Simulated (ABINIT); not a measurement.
An input for ABINIT 10.8.3 (PbS (R3m)):

```
acell 3*1.0 Angstrom
rprim 
  2.112661705785 1.219745804520 3.451916251808
  -2.112661705785 1.219745804520 3.451916251808
  0.000000000000 -2.439491609106 3.451916251784
ntypat 2
znucl 82 16
natom 2
typat 1 2
xred 
  0.980565780000 0.980565780000 0.980565780000
  0.475035550000 0.475035550000 0.475035550000
pp_dirpath "pseudos"
pseudos "Pb.upf, S.upf"
ecut 32
ngkpt 4 4 4
nshiftk 1
shiftk 0 0 0
kptopt 1
chksymbreak 0
istwfk *1
occopt 1
irdwfk 1
optdriver 4
nband 54
gwcalctyp 28
ecutsigx 32
symsigma 0
nkptgw 13
kptgw 
  0.0000000000 0.0000000000 0.0000000000
  0.2500000000 0.0000000000 0.0000000000
  0.5000000000 0.0000000000 0.0000000000
  0.2500000000 0.2500000000 0.0000000000
  0.5000000000 0.2500000000 0.0000000000
  -0.2500000000 0.2500000000 0.0000000000
  0.5000000000 0.5000000000 0.0000000000
  0.2500000000 0.2500000000 0.2500000000
  0.5000000000 0.2500000000 0.2500000000
  -0.2500000000 0.2500000000 0.2500000000
  0.5000000000 0.5000000000 0.2500000000
  -0.2500000000 0.5000000000 0.2500000000
  0.5000000000 0.5000000000 0.5000000000
bdgw 
  11 21
  11 21
  11 21
  11 21
  11 21
  11 21
  11 21
  11 21
  11 21
  11 21
  11 21
  11 21
  11 21
ecuteps 4
irdscr 1
ppmodel 1
irdqps 1
rhoqpmix 0.3
indata_prefix "in"
outdata_prefix "out"
tmpdata_prefix "tmp"
```

```sh
OMP_NUM_THREADS=1 mpirun -n 8 abinit run.abi > log
```

Question: Estimate wall time and host memory on 8 MPI ranks of Arm Neoverse N1, shared host.

It took 2.5 min; on shared hardware allow 74 s to 4.9 min. Peak host memory was 2.8 GiB.

[Paths, hosts, dates, memory and timing lines, banners, echoed tables and standing remarks are left out of the program output.]

[Logs are printed without paths, hosts, clocks, repeated set-up lines and the standing remarks that a program may print on its own settings, such as how far it seeks lower states.]

[Runs of the session that timed out or met a known fault of the program may be left out.]

[Hosts, paths, dates, database ids (printed as entryN), source tags and the programs' standing remarks are cut or masked in the printed files.]

[G0W0 gaps are taken among the corrected bands and points alone; a level outside them can change the order at an edge.]

[Where the unnamed code stands beside ABINIT at settings called matched, ABINIT's density can come from a denser mesh and the files from another edition; pairs whose starting gaps differed by over 0.03 eV were left out, so agreement reads better than it is.]
